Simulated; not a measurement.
## NaGaSi2O6 (C2/c): the host for defect calculations

Aim: the runs on the perfect crystal NaGaSi2O6 (C2/c) that a defect calculation needs first.

Main program and level: unnamed code; plane-wave PAW DFT, PBEsol; relaxation of the host's cell and atoms; PAW set soft_1, in the first sound run; inputs show where later runs differ.

## Step 1: Starting point

It takes space group C2/c (No. 15, monoclinic). Conventional cell: a = 9.720 Å, b = 8.825 Å, c = 5.344 Å, α = 90.00°, β = 107.95°, γ = 90.00°. Nearest to Na lie 8 O at 2.41 to 2.84 Å. Ga has 6 O at 1.94 to 2.12 Å nearest. Si has 4 O at 1.61 to 1.66 Å nearest. O has 2 Si at 1.65 to 1.66 Å and 2 Na at 2.45 to 2.84 Å nearest. O has 1 Si at 1.61 Å and 1 Ga at 1.94 Å and 1 Na at 2.42 Å nearest. O has 1 Si at 1.66 Å and 2 Ga at 2.01 to 2.12 Å and 1 Na at 2.41 Å nearest. Farther neighbours and most contacts between anions are not listed.

## Step 2: Host cell relaxation

Cell and atoms are relaxed together, until forces and stress fall under their thresholds.

cell/input.yaml reads:

```yaml
crystal:
  lattice:
    - [4.85981, -4.412319, 0.0]
    - [4.85981, 4.412319, 0.0]
    - [-1.647039, 0.0, 5.084086]
  atoms:
    - { symbol: Na, position: [0.299089, 0.700911, 0.25] }
    - { symbol: Na, position: [0.700911, 0.299089, 0.75] }
    - { symbol: Ga, position: [0.900036, 0.099964, 0.25] }
    - { symbol: Ga, position: [0.099964, 0.900036, 0.75] }
    - { symbol: Si, position: [0.199896, 0.381316, 0.730776] }
    - { symbol: Si, position: [0.800104, 0.618684, 0.269224] }
    - { symbol: Si, position: [0.618684, 0.800104, 0.769224] }
    - { symbol: Si, position: [0.381316, 0.199896, 0.230776] }
    - { symbol: O, position: [0.640058, 0.657106, 0.99227] }
    - { symbol: O, position: [0.342894, 0.359942, 0.50773] }
    - { symbol: O, position: [0.359942, 0.342894, 0.00773] }
    - { symbol: O, position: [0.657106, 0.640058, 0.49227] }
    - { symbol: O, position: [0.383526, 0.89828, 0.698428] }
    - { symbol: O, position: [0.10172, 0.616474, 0.801572] }
    - { symbol: O, position: [0.616474, 0.10172, 0.301572] }
    - { symbol: O, position: [0.89828, 0.383526, 0.198428] }
    - { symbol: O, position: [0.966389, 0.809605, 0.367119] }
    - { symbol: O, position: [0.190395, 0.033611, 0.132881] }
    - { symbol: O, position: [0.033611, 0.190395, 0.632881] }
    - { symbol: O, position: [0.809605, 0.966389, 0.867119] }
basis:
  ecutwfc: 420
  xc_grid: 2
hamiltonian:
  xc: pbesol
  pseudopotentials: { kind: paw, paw: { folder: soft_1 }, xc_functional: pbe }
kpoints:
  mp_grid: { grid: [5, 5, 6] }
scf:
  occupations: { method: fixed }
  max_iter: 100
relax:
  f_tol: 0.005
  max_steps: 60
  cell: {}
output:
  forces: true
  stress: true
checkpoint:
  write: "../cell.run"
  compress: false
  write_wavefunctions: false
  write_every: 100000
```

Command:

```sh
> dft run input.yaml --threads 4 --pin off --max-ram 15073MiB --backend cpu --events-out ev --progress --plain --runs-dir out
```

Numbers of over 12 decimals in the logs are rounded to 6 here.

Output:

```text
[... repeated set-up lines and file paths are left out, and long positions are rounded to six places ...]
Engine: dft, aarch64-unknown-linux-gnu
Pseudopotentials: kind: paw
Pseudopotential: Na, paw, valence charge 9, recommended cutoff 420 eV (normal), soft_1/Na.paw
Pseudopotential: Ga, paw, valence charge 13, recommended cutoff 420 eV (normal), soft_1/Ga.paw
Pseudopotential: Si, paw, valence charge 4, recommended cutoff 420 eV (normal), soft_1/Si.paw
Pseudopotential: O, paw, valence charge 6, recommended cutoff 420 eV (normal), soft_1/O.paw
Functional definition: PBEsol
  exchange = pbesol_x
  correlation = pbesol_c
Crystal: 20 atoms, lattice volume = 218.036 Å³
Basis set: ecut = 420 eV, 4243 PW (Γ), exchange–correlation on 90×90×72 points (8 copies of the dense FFT grid, shifted against one another)
Bands: 86, of which v1, the nominal top of the filled ones, is band 66 counted from 1 (65 counted from 0)
Symmetry: 4 space group operations
Space group: C2/c (ITA 15), of the structure as read, at distance tolerance 6.0e-5 Å
k-points: 48 of 150
Non-local potential: Na, projectors of the file, l = 0: 3, l = 1: 2, l = 2: 1
Non-local potential: Ga, projectors of the file, l = 0: 2, l = 1: 2, l = 2: 3, l = 3: 1
Non-local potential: Si, projectors of the file, l = 0: 2, l = 1: 2, l = 2: 1
Non-local potential: O, projectors of the file, l = 0: 2, l = 1: 2, l = 2: 1
PAW form: soft (Blöchl's): semilocal exchange-correlation on the pseudo side does not see the compensation charge
PAW frozen core: Na, regenerated for the run's functional, and the local potential with it (the file was generated under x = pbe(κ = 0.804, μ = 0.219515), c = pbe(β = 0.066725))
PAW frozen core: Ga, regenerated for the run's functional, and the local potential with it (the file was generated under x = pbe(κ = 0.804, μ = 0.219515), c = pbe(β = 0.066725))
PAW frozen core: Si, regenerated for the run's functional, and the local potential with it (the file was generated under x = pbe(κ = 0.804, μ = 0.219515), c = pbe(β = 0.066725))
PAW frozen core: O, regenerated for the run's functional, and the local potential with it (the file was generated under x = pbe(κ = 0.804, μ = 0.219515), c = pbe(β = 0.066725))
PAW one-centre angular grid: Na, 110 points (default); XC on 64 Gauss nodes
PAW one-centre angular grid: Ga, 590 points (default); XC on 64 Gauss nodes
PAW one-centre angular grid: Si, 110 points (default); XC on 64 Gauss nodes
PAW one-centre angular grid: O, 110 points (default); XC on 64 Gauss nodes
Initial density: superposition of atomic densities (chi_scale 0.1, normalization cell, long waves kept (reshape's long-wave potential 0.10 eV rms))
Initial wavefunctions: pseudopotential atomic-orbital guess
Functional: x = pbesol(κ = 0.804, μ = 0.123457), c = pbesol(β = 0.046)
SCF iter   1: F=—  HF=-19681.682086 eV  |F-HF|=—  |Δ(HF+E_count)|=         —  Δρ=1.14e-1  dr2=2.18e1  ethr=3.10e-3  ⟨swp⟩=5.0  Hψ=14139  notcnv=0  defer=864
preconditioner: auto → Resta (q_TF=auto, 2.509 Å⁻¹)  ε∞=3.1  [insulator: Δε(μ)=4.360 eV  Ē_g=19.745 eV  n_scr=58 (ndim 8)  ℏωp=28.5 eV  f_vac=0.000  ε∞_Penn≈3.1]
SCF iter   2: F=—  HF=-19675.234283 eV  |F-HF|=—  |Δ(HF+E_count)|=    6.45e0  Δρ=4.78e-2  dr2=3.44e0  ethr=3.10e-3  ⟨swp⟩=3.0  Hψ=8032  notcnv=0  defer=864
SCF iter   3: F=—  HF=-19674.087240 eV  |F-HF|=—  |Δ(HF+E_count)|=    1.15e0  Δρ=1.67e-2  dr2=5.83e-1  ethr=2.60e-3  ⟨swp⟩=2.0  Hψ=6635  notcnv=0  defer=570
automatic band count: iteration 3 solves 80 bands in place of 86: the levels show a gap, and the empty bands left out lie too high to hold charge; the band table lists the bands solved (type scf.n_extra_bands for more)
SCF iter   4: F=—  HF=-19673.943478 eV  |F-HF|=—  |Δ(HF+E_count)|=   1.44e-1  Δρ=4.51e-3  dr2=3.77e-2  ethr=4.42e-4  ⟨swp⟩=3.0  Hψ=6233  notcnv=0  defer=576
SCF iter   5: F=—  HF=-19673.950441 eV  |F-HF|=—  |Δ(HF+E_count)|=   6.96e-3  Δρ=2.65e-3  dr2=1.21e-2  ethr=2.86e-5  ⟨swp⟩=3.0  Hψ=6704  notcnv=0  defer=576
SCF iter   6: F=—  HF=-19673.948949 eV  |F-HF|=—  |Δ(HF+E_count)|=   1.49e-3  Δρ=1.05e-3  dr2=1.87e-3  ethr=9.15e-6  ⟨swp⟩=3.0  Hψ=6251  notcnv=0  defer=576
SCF iter   7: F=—  HF=-19673.948689 eV  |F-HF|=—  |Δ(HF+E_count)|=   2.60e-4  Δρ=1.81e-4  dr2=6.14e-5  ethr=1.41e-6  ⟨swp⟩=2.0  Hψ=5872  notcnv=0  defer=576
SCF iter   8: F=—  HF=-19673.948937 eV  |F-HF|=—  |Δ(HF+E_count)|=   2.48e-4  Δρ=1.28e-4  dr2=2.47e-5  ethr=4.66e-8  ⟨swp⟩=2.0  Hψ=6753  notcnv=0  defer=576
SCF iter   9: F=—  HF=-19673.948934 eV  |F-HF|=—  |Δ(HF+E_count)|=   2.76e-6  Δρ=3.10e-5  dr2=1.67e-6  ethr=1.87e-8  ⟨swp⟩=2.0  Hψ=6202  notcnv=0  defer=576
SCF iter  10: F=-19673.948934 eV  HF=-19673.948934 eV  |F-HF|=6.04e-8  |Δ(HF+E_count)|=   1.22e-7  Δρ=6.40e-6  dr2=6.87e-8  ethr=7.58e-11  ⟨swp⟩=3.1  Hψ=16140  notcnv=0
SCF 1 converged in 10 iterations: F = -19673.948934 eV  dr2 = 6.87e-8
  greatest PAW one-centre occupation: 0.999 electrons in one spin orbital (limit 2), on the Na atom at site 1 (counted from 0), in its partial waves of l = 0
relax step   1: F+E_penalty+E_count = -19673.94893408 eV  Δ(F+E_penalty+E_count) = +0.000e0 eV  max|allowed force component| = 9.528e-2 eV/Å  Δτ_max = 0.0000 Å  P = -4.429 GPa  Ω = 218.036 Å³  (10 SCF iters, dr2 threshold 1.00e-7 eV, accepted)
[... the SCF cycles and remarks between the steps are left out from here to the last step ...]
relax step   2: F+E_penalty+E_count = -19674.03539870 eV  Δ(F+E_penalty+E_count) = -8.646e-2 eV  max|allowed force component| = 5.491e-2 eV/Å  Δτ_max = 0.0137 Å  P = -1.947 GPa  Ω = 214.042 Å³  energy of the carried Pulay correction = +1.062e-2 eV  (6 SCF iters, dr2 threshold 2.00e-6 eV, accepted)
relax step   3: F+E_penalty+E_count = -19674.05967648 eV  Δ(F+E_penalty+E_count) = -2.428e-2 eV  max|allowed force component| = 3.928e-2 eV/Å  Δτ_max = 0.0102 Å  P = +0.122 GPa  Ω = 211.121 Å³  energy of the carried Pulay correction = +1.851e-2 eV  (6 SCF iters, dr2 threshold 2.00e-6 eV, accepted)
relax step   4: F+E_penalty+E_count = -19674.06003490 eV  Δ(F+E_penalty+E_count) = -3.584e-4 eV  max|allowed force component| = 2.154e-2 eV/Å  Δτ_max = 0.0023 Å  P = +0.072 GPa  Ω = 211.165 Å³  energy of the carried Pulay correction = +1.839e-2 eV  (5 SCF iters, dr2 threshold 9.64e-8 eV, accepted)
relax step   5: F+E_penalty+E_count = -19674.06031251 eV  Δ(F+E_penalty+E_count) = -2.776e-4 eV  max|allowed force component| = 1.274e-2 eV/Å  Δτ_max = 0.0019 Å  P = +0.016 GPa  Ω = 211.165 Å³  energy of the carried Pulay correction = +1.839e-2 eV  (6 SCF iters, dr2 threshold 4.68e-8 eV, accepted)
relax step   6: F+E_penalty+E_count = -19674.06054989 eV  Δ(F+E_penalty+E_count) = -2.374e-4 eV  max|allowed force component| = 5.433e-3 eV/Å  Δτ_max = 0.0016 Å  P = -0.003 GPa  Ω = 211.112 Å³  energy of the carried Pulay correction = +1.853e-2 eV  (5 SCF iters, dr2 threshold 1.01e-8 eV, accepted)
relax step   7: F+E_penalty+E_count = -19674.06065820 eV  Δ(F+E_penalty+E_count) = -1.083e-4 eV  max|allowed force component| = 3.981e-3 eV/Å  Δτ_max = 0.0032 Å  P = +0.004 GPa  Ω = 211.088 Å³  energy of the carried Pulay correction = +1.860e-2 eV  (7 SCF iters, dr2 threshold 1.84e-9 eV, accepted)
relax step   8: F+E_penalty+E_count = -19674.04504073 eV  Δ(F+E_penalty+E_count) = +1.562e-2 eV  max|allowed force component| = 3.970e-3 eV/Å  Δτ_max = 0.0000 Å  P = -0.130 GPa  Ω = 211.088 Å³  stress off target by 1.40e-1 GPa  SCF on the basis re-selected at this cell (its energy is not comparable with the rows above)  (6 SCF iters)
relax step   9: F+E_penalty+E_count = -19674.04586588 eV  Δ(F+E_penalty+E_count) = -8.251e-4 eV  max|allowed force component| = 5.072e-3 eV/Å  Δτ_max = 0.0042 Å  P = -0.009 GPa  Ω = 210.835 Å³  energy of the carried Pulay correction = +6.906e-4 eV  (6 SCF iters, dr2 threshold 4.88e-8 eV, accepted)
relax step  10: F+E_penalty+E_count = -19674.04593072 eV  Δ(F+E_penalty+E_count) = -6.485e-5 eV  max|allowed force component| = 3.067e-3 eV/Å  Δτ_max = 0.0017 Å  P = +0.009 GPa  Ω = 210.811 Å³  energy of the carried Pulay correction = +7.534e-4 eV  (6 SCF iters, dr2 threshold 1.61e-9 eV, accepted)
iter 1 solved again at ethr=4.17e-7 eV; its pass at ethr=3.10e-3 eV (dr2=5.50e-4 eV) is discarded
SCF iter   1: F=—  HF=-19674.045111 eV  |F-HF|=—  |Δ(HF+E_count)|=         —  Δρ=9.90e-6  dr2=3.87e-8  ethr=4.17e-7  ⟨swp⟩=3.0  Hψ=23974  notcnv=0  defer=864
eigensolver tolerance schedule: the retry pair's looser diagonalisation over-reported the residual by 14213.17 of it (diagonalisation noise at an unbounded share of the residual, at the tolerance the schedule requests for it); [...]
SCF iter   2: F=—  HF=-19674.045203 eV  |F-HF|=—  |Δ(HF+E_count)|=   9.19e-5  Δρ=4.99e-6  dr2=1.51e-8  ethr=2.93e-11  ⟨swp⟩=3.7  Hψ=9648  notcnv=0  defer=863
SCF iter   3: F=—  HF=-19674.045203 eV  |F-HF|=—  |Δ(HF+E_count)|=   7.11e-9  Δρ=2.46e-6  dr2=2.10e-9  ethr=1.14e-11  ⟨swp⟩=2.0  Hψ=4716  notcnv=0  defer=863
SCF iter   4: F=—  HF=-19674.045203 eV  |F-HF|=—  |Δ(HF+E_count)|=   2.82e-9  Δρ=9.44e-7  dr2=3.02e-10  ethr=1.59e-12  ⟨swp⟩=3.0  Hψ=6642  notcnv=0  defer=863
SCF iter   5: F=-19674.045203 eV  HF=-19674.045203 eV  |F-HF|=7.28e-12  |Δ(HF+E_count)|=  4.15e-10  Δρ=2.69e-7  dr2=5.23e-11  ethr=1.00e-12  ⟨swp⟩=4.0  Hψ=12398  notcnv=0
SCF 11 converged in 5 iterations: F = -19674.045203 eV  dr2 = 5.23e-11
relax step  11: F+E_penalty+E_count = -19674.04520294 eV  Δ(F+E_penalty+E_count) = +7.278e-4 eV  max|allowed force component| = 3.056e-3 eV/Å  Δτ_max = 0.0000 Å  P = +0.005 GPa  Ω = 210.811 Å³  stress off target by 1.42e-2 GPa  SCF on the basis re-selected at this cell (its energy is not comparable with the rows above)  (5 SCF iters)
basis re-selected at this cell: Δ(F+E_penalty+E_count) = +7.278e-4 eV, ΔP = -0.004 GPa vs the last step (what re-selecting the basis moved, of the pressure what is left beyond the Pulay correction that the steps carried, after the strain that the cell walked [...]
SCF converged after 5 iterations
Free energy (F): -19674.045203 eV
Harris-Foulkes:  -19674.045203 eV  (|F-HF|=7.28e-12)
Internal energy: -19674.045203 eV  (E = F + TS)
E sigma→0 (E₀):  -19674.045203 eV
Fermi energy:    5.589627 eV
--- Per-component energies (eV) ---
  E_band       = -575.866902
  E_kinetic    = 2679.348753
  E_local      = -10367.746447  (includes V_loc(G=0)·N_el)
  E_nonlocal   = 1109.149059
  E_hartree    = 4542.170867
  E_xc         = -1276.260326
  E_vxc        = -1494.884770  (∫ρ·V_xc dr)
  E_paw        = -8377.226800  (= ΣΔE_a)
  E_vpaw       = -1586.085036  (= ΣTr[D̂ρ^β])
  E_aug_tail   = 0.009399  (compensation charges beyond the density's cutoff)
  E_ewald      = -7985.874752
  E_core_change = 2.385044  (= ΣΔE_core)
  E_smearing   = -0.000000  (= −TS)
  E_closure    = -0.000000  (closes the sum)
  Σ components = -19674.045203   (vs F -19674.045203, Δ=0.00e0)
--- Forces (eV/Å), atoms counted from 1 ---
  atom   1  Na    -0.00000000    -0.00174598     0.00000000
  atom   2  Na     0.00000000     0.00174598     0.00000000
  atom   3  Ga     0.00000000     0.00129137     0.00000000
  atom   4  Ga     0.00000000    -0.00129137    -0.00000000
  atom   5  Si     0.00305639     0.00138816     0.00088357
  atom   6  Si    -0.00305639    -0.00138816    -0.00088357
  atom   7  Si    -0.00305639     0.00138816    -0.00088357
  atom   8  Si     0.00305639    -0.00138816     0.00088357
  atom   9  O      0.00258062    -0.00072457     0.00084298
  atom  10  O     -0.00258062    -0.00072457    -0.00084298
  atom  11  O     -0.00258062     0.00072457    -0.00084298
  atom  12  O      0.00258062     0.00072457     0.00084298
  atom  13  O      0.00018955     0.00153420    -0.00094598
  atom  14  O     -0.00018955     0.00153420     0.00094598
  atom  15  O     -0.00018955    -0.00153420     0.00094598
  atom  16  O      0.00018955    -0.00153420    -0.00094598
  atom  17  O      0.00272885     0.00127883     0.00028987
  atom  18  O     -0.00272885     0.00127883    -0.00028987
  atom  19  O     -0.00272885    -0.00127883    -0.00028987
  atom  20  O      0.00272885    -0.00127883     0.00028987
  max |Σ_I F_I| component: 1.30e-18 eV/Å
--- Stress (GPa, compression-positive) ---
        0.008536       0.000000       0.004629
        0.000000      -0.003009      -0.000000
        0.004636      -0.000000       0.010356
  P = ⅓ Tr σ = 0.0053 GPa (0.053 kbar)
--- Relaxed structure (9 steps of the walk, 9 accepted, 2 SCFs on fresh bases) ---
  F+E_penalty+E_count = -19674.04520294 eV   max|allowed force component| = 3.056e-3 eV/Å   (the final SCF, on the basis selected at the relaxed cell)
  cell:  # Å, volume = 210.8112 Å³
    - [4.799439, -4.358968, 0.00807315]
    - [4.799439, 4.358968, 0.00807315]
    - [-1.618133, 1.0756881913403783e-17, 5.035641]
  atoms:
    - { symbol: Na, position: [0.300183, 0.699817, 0.25] }
    - { symbol: Na, position: [0.699817, 0.300183, 0.75] }
    - { symbol: Ga, position: [0.902113, 0.097887, 0.25] }
    - { symbol: Ga, position: [0.097887, 0.902113, 0.750000] }
    - { symbol: Si, position: [0.199179, 0.382289, 0.730427] }
    - { symbol: Si, position: [0.800821, 0.617711, 0.269573] }
    - { symbol: Si, position: [0.617711, 0.800821, 0.769573] }
    - { symbol: Si, position: [0.382289, 0.199179, 0.230427] }
    - { symbol: O, position: [0.636813, 0.656830, 0.993666] }
    - { symbol: O, position: [0.343170, 0.363187, 0.506334] }
    - { symbol: O, position: [0.363187, 0.343170, 0.006334] }
    - { symbol: O, position: [0.656830, 0.636813, 0.493666] }
    - { symbol: O, position: [0.381703, 0.901667, 0.697562] }
    - { symbol: O, position: [0.098333, 0.618297, 0.802438] }
    - { symbol: O, position: [0.618297, 0.098333, 0.302438] }
    - { symbol: O, position: [0.901667, 0.381703, 0.197562] }
    - { symbol: O, position: [0.967451, 0.810102, 0.366414] }
    - { symbol: O, position: [0.189898, 0.032549, 0.133586] }
    - { symbol: O, position: [0.032549, 0.189898, 0.633586] }
    - { symbol: O, position: [0.810102, 0.967451, 0.866414] }
```

Elapsed: 2.5 min, on 4 threads of Arm Neoverse V1, shared host; peak memory 1.1 GiB; 9.7 min of CPU time.

The steps of the relaxation:

```tsv
step	energy less that of the first step (eV)	largest force component (eV/Å)	pressure (GPa)	volume (Å³)
1	0.0000	0.0953	-4.43	218.04
2	-0.0865	0.0549	-1.95	214.04
3	-0.1107	0.0393	0.12	211.12
4	-0.1111	0.0215	0.07	211.17
5	-0.1114	0.0127	0.02	211.16
6	-0.1116	0.0054	0.00	211.11
7	-0.1117	0.0040	0.00	211.09
8	-0.0961	0.0040	-0.13	211.09
9	-0.0969	0.0051	-0.01	210.84
10	-0.0970	0.0031	0.01	210.81
11*	-0.0963	0.0031	0.01	210.81
```

Relaxation steps marked * repeat the geometry before them on a plane-wave basis chosen anew for their cell, so energy and pressure can jump there. The log counts 2 steps on a newly chosen plane-wave basis, not all of them marked here; energy and pressure can jump at such steps.

The run keeps the 4 symmetry operations that it works with, so distortions that break them were not tested.

```tsv
cell as run	before	after	change
a (Å)	6.564	6.483	-1.2 %
b (Å)	6.564	6.483	-1.2 %
c (Å)	5.344	5.289	-1.0 %
α (°)	103.19	103.02	-0.2 %
β (°)	103.19	103.02	-0.2 %
γ (°)	84.47	84.49	+0.0 %
volume (Å³/atom)	10.90	10.54	-3.3 %
```

The atoms that moved most (Å, as changes of fractional coordinates times the final cell):

```tsv
atom	dx	dy	dz	length
O15	-0.009	-0.023	0.004	0.025
O14	-0.009	0.023	0.004	0.025
O16	0.009	-0.023	-0.004	0.025
O13	0.009	0.023	-0.004	0.025
O12	-0.019	-0.013	0.007	0.024
O11	0.019	-0.013	-0.007	0.024
O10	0.019	0.013	-0.007	0.024
O9	-0.019	0.013	0.007	0.024
```

Numbers from this step:

* pressure: 0.005295 GPa

The relaxation ends with a largest force component of 0.0031 eV/Å and a pressure of 0.01 GPa.

(Part 1 of 4 ends here.)

[Logs are printed without paths, hosts, clocks, repeated set-up lines and the standing remarks that a program may print on its own settings, such as how far it seeks lower states.]

[Hosts, paths, dates, database ids (printed as entryN), source tags and the programs' standing remarks are cut or masked in the printed files.]

[Runs of the host that timed out are not shown.]

[For some hosts the program warned that the k-mesh of the response run may be too coarse for force constants and the static dielectric constant; such warnings are not always shown.]
